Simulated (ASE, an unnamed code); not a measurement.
# What went wrong? R-3 (COD entry) BaTiB2O6, displaced supercell (120 atoms)

Program: the unnamed code. The cell: 12 Ba, 12 Ti, 24 B and 72 O.

input.yaml reads:

```yaml
crystal:
  lattice:
    - [10.041, -0.0502, 0.0]
    - [-5.06398, 8.72086, 0.0]
    - [0.0, 0.0, 16.3844]
  atoms:
    - { symbol: Ba, position: [0.99904, 0.0017, 0.99949] }
    - { symbol: Ba, position: [0.33048, 0.1628, 0.33367] }
    - { symbol: Ba, position: [0.17168, 0.33599, 0.66781] }
    - { symbol: Ti, position: [0.16829, 0.33433, 0.16332] }
    - { symbol: Ti, position: [0.5022, 0.9994, 0.49926] }
    - { symbol: Ti, position: [0.33218, 0.1672, 0.83365] }
    - { symbol: B, position: [0.00061, 0.00057, 0.23553] }
    - { symbol: B, position: [0.33484, 0.16632, 0.56772] }
    - { symbol: B, position: [0.16503, 0.33363, 0.89918] }
    - { symbol: B, position: [0.99479, 0.99404, 0.7659] }
    - { symbol: B, position: [0.32932, 0.16687, 0.10212] }
    - { symbol: B, position: [0.16767, 0.33453, 0.43069] }
    - { symbol: O, position: [0.06168, 0.15703, 0.23656] }
    - { symbol: O, position: [0.34619, 0.40365, 0.23684] }
    - { symbol: O, position: [0.09173, 0.43074, 0.23787] }
    - { symbol: O, position: [0.39427, 0.31858, 0.5707] }
    - { symbol: O, position: [0.17803, 0.07759, 0.57011] }
    - { symbol: O, position: [0.43383, 0.10698, 0.56758] }
    [... 96 atom lines left out ...]
    - { symbol: O, position: [0.76992, 0.50747, 0.09739] }
    - { symbol: O, position: [0.99431, 0.75976, 0.09865] }
    - { symbol: O, position: [0.74416, 0.73779, 0.09792] }
    - { symbol: O, position: [0.60596, 0.67435, 0.43012] }
    - { symbol: O, position: [0.82763, 0.93219, 0.43369] }
    - { symbol: O, position: [0.57417, 0.89575, 0.43359] }
kpoints:
  mp_grid: { grid: [1, 1, 1] }
hamiltonian:
  xc: pbe
  hubbard: { sites: [{ species: Ba, l: f, u_eff: 4.0 }] }
scf:
  occupations: { method: fermi_dirac, width: 0.025 }
  max_iter: 75
output:
  forces: true
```

The run is started by

```sh
dft run input.yaml --threads 8 --pin off --max-ram 15872MiB --backend cpu --events-out ev --progress --plain --runs-dir out
```

What it wrote:

```text
Error: inconsistent input (hamiltonian.hubbard.sites[].l, hamiltonian.hubbard.sites[].shell): the file of Ba doesn't list 4f, and it can't be added: PBE doesn't bind the shell 4f of the free atom, whose level lies at +0.87 eV. Type an atom or ion with it (hamiltonian.pseudopotentials.projection_atoms), take another file or name another shell
```

It took 0.11 s on 8 threads of Intel Xeon Platinum 8559C (Emerald Rapids), shared host; peak memory 0.11 GiB.

Q: Name the fault and the fix.

A U on a shell that isn't there: hamiltonian.hubbard.sites = [{"species": "Ba", "l": "f", "u_eff": 4.0}].

The fix is to take out hamiltonian.hubbard.sites.

The program refused it before any cycle.

[Logs are printed without paths, hosts, clocks, repeated set-up lines and the standing remarks that a program may print on its own settings, such as how far it seeks lower states.]

[Hosts, paths, dates, database ids (printed as entryN), source tags and the programs' standing remarks are cut or masked in the printed files.]
